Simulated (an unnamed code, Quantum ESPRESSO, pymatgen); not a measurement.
# RuSe2: a ladder of relaxations against experiment, part 2 of 2

The experiment: a structure determination of RuSe2 (doi:10.1107/S0108270190001925, 1990; from the Crystallography Open Database) gives coordinates of symmetry Pa-3 and, in the standard setting, a = 5.9336 Å; the temperature isn't stated. Of 1 other database entry left by a screen for date, conditions and known doubts (one for each paper, copies merged, outliers from papers on other subjects dropped), 1 agrees within 0.3 % on the edges; its volume differs by +0.1 %. The calculations give a static lattice, without the thermal and zero-point expansion that the measured cell holds, so a cell somewhat smaller than measured can be the better one. How near does each level of theory come, and at what cost?

Plane-wave DFT relaxations.

So far, conv a (Å): step 2 (PBEsol, the base run) 5.92; step 3 (LDA) 5.88; step 4 (PBEsol (QE, GBRV)) 5.91.

### Step 5. LDA (QE, GBRV)

Level of this step: DFT, LDA, plane waves, GBRV 1.5 ultrasoft potentials, scalar-relativistic, no spin, cell and ions relaxed at zero pressure, no thermal or zero-point expansion (Quantum ESPRESSO).

Another program, Quantum ESPRESSO, with other potentials tests how much of the LDA result belongs to the implementation.

pw.in reads:

```
&control
  calculation = 'vc-relax'
  pseudo_dir = './'
  outdir = './tmp'
  disk_io = 'none'
  tstress = .true.
  tprnfor = .true.
  forc_conv_thr = 3.89e-04
  etot_conv_thr = 1.0e-4
  nstep = 60
/
&system
  ibrav = 0
  nat = 12
  ntyp = 2
  ecutwfc = 40
  ecutrho = 240
  occupations = 'smearing'
  smearing = 'fd'
  degauss = 0.00367
/
&electrons
  conv_thr = 6.0e-08
  mixing_beta = 0.4
  electron_maxstep = 120
/
&ions
/
&cell
  press_conv_thr = 0.15
/
ATOMIC_SPECIES
  Ru 101.070 ru_lda_v1.2.uspp.F.UPF
  Se 78.971 se_lda_v1.uspp.F.UPF
CELL_PARAMETERS angstrom
  5.93360000 0.00000000 0.00000000
  0.00000000 5.93360000 0.00000000
  0.00000000 0.00000000 5.93360000
ATOMIC_POSITIONS crystal
  Ru 0.00000000 0.00000000 0.00000000
  Ru 0.50000000 0.00000000 0.50000000
  Ru 0.50000000 0.50000000 0.00000000
  Ru 0.00000000 0.50000000 0.50000000
  Se 0.38065000 0.38065000 0.38065000
  Se 0.11935000 0.61935000 0.88065000
  Se 0.88065000 0.11935000 0.61935000
  Se 0.61935000 0.88065000 0.11935000
  Se 0.61935000 0.61935000 0.61935000
  Se 0.88065000 0.38065000 0.11935000
  Se 0.11935000 0.88065000 0.38065000
  Se 0.38065000 0.11935000 0.88065000
K_POINTS automatic
  5 5 5 0 0 0
```

Run with:

```console
$ OMP_NUM_THREADS=1 mpirun -n 4 pw.x -nk 4 -in pw.in > pw.x.log
```

Numbers of over 12 decimals in the logs are rounded to 6 here.

What it wrote:

```text
[banner, memory and clock lines left out]
Program PWSCF v.7.5 starts

          URL

     Message from routine setup:
     using ibrav=0 with symmetry is DISCOURAGED, use correct ibrav instead

     G-vector sticks info

     bravais-lattice index     =            0
     lattice parameter (alat)  =      11.2129  a.u.
     unit-cell volume          =    1409.7802 (a.u.)^3
     number of atoms/cell      =           12
[...]
Computing stress (Cartesian axis) and pressure

     negative rho (up, down):  2.921E-01 0.000E+00
          total   stress  (Ry/bohr**3)                   (kbar)     P=        0.08
[...]
0.00000000   0.00000055   0.00000000            0.00        0.08        0.00
   0.00000000   0.00000000   0.00000055            0.00        0.00        0.08

     Message from routine punch:
     Nothing written, as per user request (disk_io='none')

     [... timings left out ...]
[key lines of the parts left out:]
!    total energy              =   -1123.71375522 Ry
the Fermi energy is    12.6997 ev
convergence has been achieved in  12 iterations
```

Conventional cell: a = 5.8799 Å (-0.91 %); volume 16.940 Å³ an atom.

LDA (QE, GBRV): volume error -2.7 %, against -2.6 % for LDA; the edges move by 0.02 % at most.

### Step 6. PBEsol-D3(BJ)

A dispersion term is added to PBEsol, to see how much it pulls the cell in.

input.yaml reads:

```yaml
crystal:
  lattice:
    - [5.9336, 0.0, 0.0]
    - [0.0, 5.9336, 0.0]
    - [0.0, 0.0, 5.9336]
  atoms:
    - { symbol: Ru, position: [0.0, 0.0, 0.0] }
    - { symbol: Ru, position: [0.5, 0.0, 0.5] }
    - { symbol: Ru, position: [0.5, 0.5, 0.0] }
    - { symbol: Ru, position: [0.0, 0.5, 0.5] }
    - { symbol: Se, position: [0.38065, 0.38065, 0.38065] }
    - { symbol: Se, position: [0.11935, 0.61935, 0.88065] }
    - { symbol: Se, position: [0.88065, 0.11935, 0.61935] }
    - { symbol: Se, position: [0.61935, 0.88065, 0.11935] }
    - { symbol: Se, position: [0.61935, 0.61935, 0.61935] }
    - { symbol: Se, position: [0.88065, 0.38065, 0.11935] }
    - { symbol: Se, position: [0.11935, 0.88065, 0.38065] }
    - { symbol: Se, position: [0.38065, 0.11935, 0.88065] }
kpoints:
  mp_grid: { grid: [5, 5, 5] }
scf:
  occupations: { method: fermi_dirac, width: 0.05 }
hamiltonian:
  xc: pbesol
  pseudopotentials: { kind: paw, paw: { folder: soft_1 }, xc_functional: pbe }
  dispersion: d3bj
relax:
  f_tol: 0.01
  max_steps: 60
  cell: { stress_tol: 0.02 }
output:
  forces: true
  stress: true
```

Run with:

```console
$ dft run input.yaml --threads 4 --pin off --max-ram 8192MiB --backend cpu --events-out ev --progress --plain --runs-dir out
```

What it wrote:

```text
[...]
Crystal: 12 atoms, lattice volume = 208.908 Å³
Basis set: ecut = 420 eV, 4067 PW (Γ), exchange–correlation on 80×80×80 points (8 copies of the dense FFT grid, shifted against one another)
Bands: 116, of which v1, the nominal top of the filled ones, is band 96 counted from 1 (95 counted from 0)
Symmetry: 24 space group operations
[...]
k-points: 11 of 125
[...]
- { symbol: Se, position: [0.378680, 0.378680, 0.378680] }
    - { symbol: Se, position: [0.121320, 0.621320, 0.878680] }
    - { symbol: Se, position: [0.878680, 0.121320, 0.621320] }
    - { symbol: Se, position: [0.621320, 0.878680, 0.121320] }
    - { symbol: Se, position: [0.621320, 0.621320, 0.621320] }
    - { symbol: Se, position: [0.878680, 0.378680, 0.121320] }
    - { symbol: Se, position: [0.121320, 0.878680, 0.378680] }
    - { symbol: Se, position: [0.378680, 0.121320, 0.878680] }
[key lines of the parts left out:]
SCF converged after 6 iterations
Free energy (F): -66671.186346 eV
Fermi energy:    14.750461 eV
P = ⅓ Tr σ = -0.0124 GPa (-0.124 kbar)
```

Wall time 16 s (4 threads); peak memory 0.98 GiB; 61 s of CPU time.

Conventional cell: a = 5.8658 Å (-1.14 %); volume 16.819 Å³ an atom.

PBEsol-D3(BJ): volume error -3.4 %, against -0.8 % for PBEsol; the edges move by 0.87 % at most.

### Step 7. Side by side

| run | Δa (%) | ΔV (%) | largest atom shift from the start (Å) | wall time |
| --- | --- | --- | --- | --- |
| PBEsol | -0.28 | -0.8 | 0.020 | 19 s |
| LDA | -0.89 | -2.6 | 0.021 | 19 s |
| PBEsol (QE, GBRV) | -0.33 | -1.0 | 0.020 | – |
| LDA (QE, GBRV) | -0.91 | -2.7 | 0.022 | – |
| PBEsol-D3(BJ) | -1.14 | -3.4 | 0.020 | 16 s |

Shifts are changes of fractional coordinates times the final cell. The unnamed code times are on 4 threads of Arm Neoverse V2, shared host.

### Step 8. Results

| Item | Value |
| --- | --- |
| measured volume | 17.409 Å³ an atom |
| range over the levels shown, base settings | -3.4 to -0.8 % |
| a, PBEsol | 5.9171 Å (measured 5.9336 Å) |

Among the levels shown here at base settings, second runs of a level in another program or with other potentials apart, nearest the measured volume is PBEsol (-0.8 %) and furthest PBEsol-D3(BJ) (-3.4 %). Thermal and zero-point motion add to the measured volume, from a few tenths of a percent in stiff or open networks to a few percent in soft salts, soft metals and crystals of the lightest elements, and a static lattice lacks it, so the fair target lies somewhat below the measured value, by an amount that wasn't calculated. The order among levels that lie close together is therefore not settled, and convergence was looked at for the base level at most. PBEsol adds 1.8 points of volume to LDA, and both lie below the measurement. Dispersion changes the volume by -2.6 points in PBEsol-D3(BJ). PBEsol (QE, GBRV) lands -0.2 points from the PBEsol run in the unnamed code; its own cutoff and mesh weren't tested. LDA (QE, GBRV) lands 0.0 points from the LDA run in the unnamed code; its own cutoff and mesh weren't tested. No denser mesh or higher cutoff was run at the base level, so convergence in that isn't shown. Among the unnamed-code levels shown, wall times run from 16 s (PBEsol-D3(BJ)) to 19 s (LDA); they depend on the number of relaxation steps and on a shared host as well as on the functional. The series held 1 more run that this account leaves out. A further level at base settings is among them, so «nearest», «furthest» and the ranges hold for the levels shown alone.

[Logs are printed without paths, hosts, clocks, repeated set-up lines and the standing remarks that a program may print on its own settings, such as how far it seeks lower states.]

[Hosts, paths, dates, database ids (printed as entryN), source tags and the programs' standing remarks are cut or masked in the printed files.]

[Quantum ESPRESSO's closing line is left out.]
